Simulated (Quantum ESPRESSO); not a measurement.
# ScF3 (Pm-3m): a volume series of phonon spectra

Aim: how the vibrations of ScF3 shift with volume, and the expansion that follows.

What experiment has found for this phase:
- volume expansion coefficient -24 1e-6/K near room temperature (given in “Descriptors for thermal expansion in solids”, 2017, arXiv:1701.03966)

Calculated with Quantum ESPRESSO 7.5; DFT LDA, scalar-relativistic, plane waves, GBRV ultrasoft pseudopotentials.

## 1. The starting structure

The structure is cubic, space group Pm-3m (No. 221). The conventional cell has a = 4.012 Å, b = 4.012 Å, c = 4.012 Å, α = 90.00°, β = 90.00°, γ = 90.00°. Nearest to Sc lie 6 F at 2.01 Å. Nearest to F lie 2 Sc at 2.01 Å. Farther neighbours and most contacts between anions are not listed.

Coordinates:

```cif
data_structure
_symmetry_space_group_name_H-M 'Pm-3m'
_symmetry_Int_Tables_number 221
_cell_length_a 4.0125
_cell_length_b 4.0125
_cell_length_c 4.0125
_cell_angle_alpha 90.000
_cell_angle_beta 90.000
_cell_angle_gamma 90.000
_cell_volume 64.60
loop_
_atom_site_label
_atom_site_type_symbol
_atom_site_symmetry_multiplicity
_atom_site_Wyckoff_symbol
_atom_site_fract_x
_atom_site_fract_y
_atom_site_fract_z
_atom_site_occupancy
Sc1 Sc 1 a 0.00000 0.00000 0.00000 1
F1 F 3 d 0.50000 0.00000 0.00000 1
```

## 2. A first coarse run

Before spending time, one coarse run tells the gap and the pressure of the starting cell.

Input file probe.in:

```
&control
   calculation = 'scf'
   prefix = 'x'
   outdir = './tmp'
   pseudo_dir = './pseudo'
   tprnfor = .true.
   tstress = .true.
   verbosity = 'high'
/
&system
   ibrav = 0
   nat = 4
   ntyp = 2
   ecutwfc = 45.0
   ecutrho = 270.0
   occupations = 'smearing'
   smearing = 'gaussian'
   degauss = 0.01
/
&electrons
   conv_thr = 1.0d-07
   mixing_beta = 0.7
   electron_maxstep = 100
/
ATOMIC_SPECIES
 Sc     44.9559  Sc.upf
 F      18.9984  F.upf
CELL_PARAMETERS angstrom
     4.012450000    0.000000000    0.000000000
     0.000000000    4.012450000    0.000000000
     0.000000000    0.000000000    4.012450000
ATOMIC_POSITIONS crystal
 Sc     0.000000000   0.000000000   0.000000000
 F      0.500000000   0.000000000   0.000000000
 F      0.000000000   0.500000000   0.000000000
 F      0.000000000   0.000000000   0.500000000
K_POINTS automatic
 4 4 4 0 0 0
```

Started as:

```console
$ OMP_NUM_THREADS=1 mpirun -n 8 pw.x -nk 8 -in probe.in > probe.out
```

What it wrote:

```text
Program PWSCF v.7.5

     This program is part of the open-source Quantum ESPRESSO suite
     for quantum simulation of materials; please cite
         "P. Giannozzi et al., J. Phys.:Condens. Matter 21 395502 (2009);
         "P. Giannozzi et al., J. Phys.:Condens. Matter 29 465901 (2017);
         "P. Giannozzi et al., J. Chem. Phys. 152 154105 (2020);
     in publications or presentations arising from this work. More details at

     Message from routine setup:
     using ibrav=0 with symmetry is DISCOURAGED, use correct ibrav instead

     G-vector sticks info
     --------------------
     sticks:   dense  smooth     PW     G-vecs:    dense   smooth      PW
     Sum        1229     829    249                32675    17845    2969

     Using Slab Decomposition

     bravais-lattice index     =            0
     lattice parameter (alat)  =       7.5824  a.u.
     unit-cell volume          =     435.9388 (a.u.)^3
     number of atoms/cell      =            4
     number of atomic types    =            2
     number of electrons       =        32.00
     number of Kohn-Sham states=           20
     kinetic-energy cutoff     =      45.0000  Ry
     charge density cutoff     =     270.0000  Ry
     scf convergence threshold =      1.0E-07
     mixing beta               =       0.7000
     number of iterations used =            8  plain     mixing
     Exchange-correlation=  SLA  PZ   NOGX NOGC
                           (   1   1   0   0   0   0   0)

     celldm(1)=   7.582432  celldm(2)=   0.000000  celldm(3)=   0.000000
     celldm(4)=   0.000000  celldm(5)=   0.000000  celldm(6)=   0.000000

     crystal axes: (cart. coord. in units of alat)
               a(1) = (   1.000000   0.000000   0.000000 )
               a(2) = (   0.000000   1.000000   0.000000 )
               a(3) = (   0.000000   0.000000   1.000000 )

     reciprocal axes: (cart. coord. in units 2 pi/alat)
               b(1) = (  1.000000  0.000000  0.000000 )
               b(2) = (  0.000000  1.000000  0.000000 )
               b(3) = (  0.000000  0.000000  1.000000 )

     PseudoPot. # 1 for Sc read from file:
     ./pseudo/Sc.upf
     Pseudo is Ultrasoft + core correction, Zval = 11.0
     Using radial grid of  849 points,  6 beta functions with:
                l(1) =   0
                l(2) =   0
                l(3) =   1
                l(4) =   1
                l(5) =   2
                l(6) =   2
     Q(r) pseudized with  6 coefficients,  rinner =    1.200   1.200   1.200
                                                       1.200   1.200

     PseudoPot. # 2 for F  read from file:
     ./pseudo/F.upf
     Pseudo is Ultrasoft, Zval =  7.0
     Using radial grid of  799 points,  4 beta functions with:
                l(1) =   0
                l(2) =   0
                l(3) =   1
                l(4) =   1
     Q(r) pseudized with  8 coefficients,  rinner =    0.950   0.950   0.950

     atomic species   valence    mass     pseudopotential
     Sc               11.00    44.95590     Sc( 1.00)
     F                 7.00    18.99840     F ( 1.00)

     48 Sym. Ops., with inversion, found

                                    s                        frac. trans.

      isym =  1     identity

 cryst.   s( 1) = (     1          0          0      )
                  (     0          1          0      )
                  (     0          0          1      )

 cart.    s( 1) = (  1.0000000  0.0000000  0.0000000 )
                  (  0.0000000  1.0000000  0.0000000 )
                  (  0.0000000  0.0000000  1.0000000 )

      isym =  2     180 deg rotation - cart. axis [0,0,1]

 cryst.   s( 2) = (    -1          0          0      )
                  (     0         -1          0      )
                  (     0          0          1      )

 cart.    s( 2) = ( -1.0000000  0.0000000  0.0000000 )
                  (  0.0000000 -1.0000000  0.0000000 )
                  (  0.0000000  0.0000000  1.0000000 )

      isym =  3     180 deg rotation - cart. axis [0,1,0]

 cryst.   s( 3) = (    -1          0          0      )
                  (     0          1          0      )
                  (     0          0         -1      )

 cart.    s( 3) = ( -1.0000000  0.0000000  0.0000000 )
                  (  0.0000000  1.0000000  0.0000000 )
                  (  0.0000000  0.0000000 -1.0000000 )

      isym =  4     180 deg rotation - cart. axis [1,0,0]

 cryst.   s( 4) = (     1          0          0      )
                  (     0         -1          0      )
                  (     0          0         -1      )

 cart.    s( 4) = (  1.0000000  0.0000000  0.0000000 )
                  (  0.0000000 -1.0000000  0.0000000 )
                  (  0.0000000  0.0000000 -1.0000000 )

      isym =  5     180 deg rotation - cart. axis [1,1,0]

 cryst.   s( 5) = (     0          1          0      )
[...]
cart.    s( 5) = (  0.0000000  1.0000000  0.0000000 )
[...]
isym =  6     180 deg rotation - cart. axis [1,-1,0]

 cryst.   s( 6) = (     0         -1          0      )
[...]
cart.    s( 6) = (  0.0000000 -1.0000000  0.0000000 )
[...]
isym =  7      90 deg rotation - cart. axis [0,0,-1]

 cryst.   s( 7) = (     0         -1          0      )
[...]
cart.    s( 7) = (  0.0000000  1.0000000  0.0000000 )
[...]
isym =  8      90 deg rotation - cart. axis [0,0,1]

 cryst.   s( 8) = (     0          1          0      )
[...]
cart.    s( 8) = (  0.0000000 -1.0000000  0.0000000 )
[...]
isym =  9     180 deg rotation - cart. axis [1,0,1]

 cryst.   s( 9) = (     0          0          1      )
[...]
cart.    s( 9) = (  0.0000000  0.0000000  1.0000000 )
[...]
isym = 10     180 deg rotation - cart. axis [-1,0,1]

 cryst.   s(10) = (     0          0         -1      )
[...]
cart.    s(10) = (  0.0000000  0.0000000 -1.0000000 )
[...]
isym = 11      90 deg rotation - cart. axis [0,1,0]

 cryst.   s(11) = (     0          0         -1      )
[...]
cart.    s(11) = (  0.0000000  0.0000000  1.0000000 )
[...]
isym = 12      90 deg rotation - cart. axis [0,-1,0]

 cryst.   s(12) = (     0          0          1      )
[...]
cart.    s(12) = (  0.0000000  0.0000000 -1.0000000 )
[...]
isym = 13     180 deg rotation - cart. axis [0,1,1]

[...]
occupation numbers
     1.0000   1.0000   1.0000   1.0000   1.0000   1.0000   1.0000   1.0000
     1.0000   1.0000   1.0000   1.0000   1.0000   1.0000   1.0000   1.0000
     0.0000   0.0000   0.0000   0.0000

          k = 0.0000 0.2500 0.2500 (  2213 PWs)   bands (ev):

   -46.0087 -25.2105 -25.2075 -24.9760 -20.1408 -19.6953 -19.6213  -3.0054
    -2.9568  -2.2621  -2.2488  -1.5269  -1.4958  -1.4595  -1.4114  -1.0016
     6.0343   6.0595   6.4137   7.6924

     occupation numbers
     1.0000   1.0000   1.0000   1.0000   1.0000   1.0000   1.0000   1.0000
     1.0000   1.0000   1.0000   1.0000   1.0000   1.0000   1.0000   1.0000
     0.0000   0.0000   0.0000   0.0000

          k = 0.0000 0.2500-0.5000 (  2210 PWs)   bands (ev):

[...]
6.0661   6.5059   6.8202   7.8208

     occupation numbers
[...]
0.0000   0.0000   0.0000   0.0000

          k = 0.0000-0.5000-0.5000 (  2216 PWs)   bands (ev):

[...]
6.5248   6.5248   7.1727   8.0133

     occupation numbers
[...]
0.0000   0.0000   0.0000   0.0000

          k = 0.2500 0.2500 0.2500 (  2223 PWs)   bands (ev):

[...]
6.3996   6.4477   6.4477   8.7372

     occupation numbers
[...]
0.0000   0.0000   0.0000   0.0000

          k = 0.2500 0.2500-0.5000 (  2232 PWs)   bands (ev):

[...]
6.4500   6.8223   6.8549   8.7479

     occupation numbers
[...]
0.0000   0.0000   0.0000   0.0000

          k = 0.2500-0.5000-0.5000 (  2224 PWs)   bands (ev):

   -46.0010 -25.4061 -25.4061 -25.2011 -19.6603 -19.2216 -19.2216  -3.7569
    -3.6759  -2.9709  -2.8780  -2.5748  -2.5748  -0.9119  -0.9119  -0.6426
     6.8579   6.8579   7.1952   9.1244

     occupation numbers
     1.0000   1.0000   1.0000   1.0000   1.0000   1.0000   1.0000   1.0000
     1.0000   1.0000   1.0000   1.0000   1.0000   1.0000   1.0000   1.0000
     0.0000   0.0000   0.0000   0.0000

          k =-0.5000-0.5000-0.5000 (  2272 PWs)   bands (ev):

   -45.9984 -25.4032 -25.4032 -25.4032 -19.2190 -19.2190 -19.2190  -3.7866
    -3.6722  -3.6722  -2.9431  -2.9431  -2.9431  -0.6401  -0.6401  -0.6401
     7.2200   7.2200   7.2200  10.1538

     occupation numbers
     1.0000   1.0000   1.0000   1.0000   1.0000   1.0000   1.0000   1.0000
     1.0000   1.0000   1.0000   1.0000   1.0000   1.0000   1.0000   1.0000
     0.0000   0.0000   0.0000   0.0000

     the Fermi energy is     4.1533 ev

!    total energy              =    -240.66823196 Ry
     estimated scf accuracy    <       0.00000005 Ry
     smearing contrib. (-TS)   =      -0.00000000 Ry
     internal energy E=F+TS    =    -240.66823196 Ry

     The total energy is F=E-TS. E is the sum of the following terms:
     one-electron contribution =    -165.45097873 Ry
     hartree contribution      =      94.15736619 Ry
     xc contribution           =     -40.65894711 Ry
     ewald contribution        =    -128.71567231 Ry

     convergence has been achieved in   7 iterations

     Forces acting on atoms (cartesian axes, Ry/au):

     atom    1 type  1   force =     0.00000000    0.00000000    0.00000000
     atom    2 type  2   force =     0.00000000    0.00000000    0.00000000
     atom    3 type  2   force =     0.00000000    0.00000000    0.00000000
     atom    4 type  2   force =     0.00000000    0.00000000    0.00000000
     The non-local contrib.  to forces
     atom    1 type  1   force =     0.00000000    0.00000000    0.00000000
     atom    2 type  2   force =     0.00000000    0.00000000    0.00000000
     atom    3 type  2   force =     0.00000000    0.00000000    0.00000000
     atom    4 type  2   force =     0.00000000    0.00000000    0.00000000
     The ionic contribution  to forces
     atom    1 type  1   force =    -0.00000000   -0.00000000   -0.00000000
     atom    2 type  2   force =     0.00000000   -0.00000000   -0.00000000
     atom    3 type  2   force =    -0.00000000    0.00000000   -0.00000000
     atom    4 type  2   force =    -0.00000000   -0.00000000    0.00000000
     The local contribution  to forces
     atom    1 type  1   force =     0.00000000   -0.00000000    0.00000000
     atom    2 type  2   force =     0.00000000    0.00000000    0.00000000
     atom    3 type  2   force =     0.00000000    0.00000000    0.00000000
     atom    4 type  2   force =     0.00000000    0.00000000    0.00000000
     The core correction contribution to forces
[...]
The Hubbard contrib.    to forces
     atom    1 type  1   force =     0.00000000    0.00000000    0.00000000
     atom    2 type  2   force =     0.00000000    0.00000000    0.00000000
     atom    3 type  2   force =     0.00000000    0.00000000    0.00000000
     atom    4 type  2   force =     0.00000000    0.00000000    0.00000000
     The SCF correction term to forces
     atom    1 type  1   force =    -0.00000000    0.00000000   -0.00000000
     atom    2 type  2   force =    -0.00000000   -0.00000000   -0.00000000
     atom    3 type  2   force =    -0.00000000   -0.00000000   -0.00000000
     atom    4 type  2   force =    -0.00000000   -0.00000000   -0.00000000

     Total force =     0.000000     Total SCF correction =     0.000000

     Computing stress (Cartesian axis) and pressure

          total   stress  (Ry/bohr**3)                   (kbar)     P=      -29.30
  -0.00019915   0.00000000   0.00000000          -29.30        0.00        0.00
   0.00000000  -0.00019915   0.00000000            0.00      -29.30        0.00
   0.00000000   0.00000000  -0.00019915            0.00        0.00      -29.30

     kinetic stress (kbar)  14682.82      0.00      0.00
                                0.00  14682.82      0.00
                                0.00      0.00  14682.82

     local   stress (kbar)  -9579.54     -0.00      0.00
                               -0.00  -9579.54      0.00
                                0.00      0.00  -9579.54

     nonloc. stress (kbar)   3023.26      0.00      0.00
                                0.00   3023.26      0.00
                                0.00      0.00   3023.26

     hartree stress (kbar)  10590.96     -0.00      0.00
                               -0.00  10590.96     -0.00
                                0.00     -0.00  10590.96

     exc-cor stress (kbar)  -3874.19      0.00      0.00
                                0.00  -3874.19      0.00
                                0.00      0.00  -3874.19

     corecor stress (kbar)   -394.47     -0.00      0.00
                               -0.00   -394.47     -0.00
                                0.00     -0.00   -394.47

     ewald   stress (kbar) -14478.13     -0.00      0.00
                               -0.00 -14478.13      0.00
                                0.00      0.00 -14478.13

     hubbard stress (kbar)      0.00      0.00      0.00
                                0.00      0.00      0.00
                                0.00      0.00      0.00

     DFT-D   stress (kbar)      0.00      0.00      0.00
[...]
XDM     stress (kbar)      0.00      0.00      0.00
[...]
dft-nl  stress (kbar)      0.00      0.00      0.00
                                0.00      0.00      0.00
                                0.00      0.00      0.00

     TS-vdW  stress (kbar)      0.00      0.00      0.00
                                0.00      0.00      0.00
                                0.00      0.00      0.00

     MDB     stress (kbar)      0.00      0.00      0.00
                                0.00      0.00      0.00
                                0.00      0.00      0.00

     3D-RISM stress (kbar)      0.00      0.00      0.00
                                0.00      0.00      0.00
                                0.00      0.00      0.00

     Writing all to output data dir ./tmp/x.save/ :
     XML data file, charge density, pseudopotentials, collected wavefunctions

   JOB DONE.
```

The job ended after 2.5 s (8 MPI ranks of Arm Neoverse V1, shared host; 19 s of CPU time).

A gap read on the k-mesh alone can miss the band edges.

Numbers from this step:

| Property | Result |
| --- | --- |
| volume per atom | 16.15 Å³ |
| pressure | -2.93 GPa |
| gap on the k-mesh | 6.207 eV |

The start is under -2.9 GPa at this level and looks like an insulator or semiconductor on this mesh.

(Part 1 of 8 ends here.)

[Logs are printed without paths, hosts, clocks, repeated set-up lines and the standing remarks that a program may print on its own settings, such as how far it seeks lower states.]

[Hosts, paths, dates, database ids (printed as entryN), source tags and the programs' standing remarks are cut or masked in the printed files.]

[A step with changed settings may run another functional than the one named; its input shows which.]

[Pressures of single members of a volume series are the stress at the run's cutoff; with an incomplete basis they can lie off −dE/dV of the same runs, and they are not shown converged.]
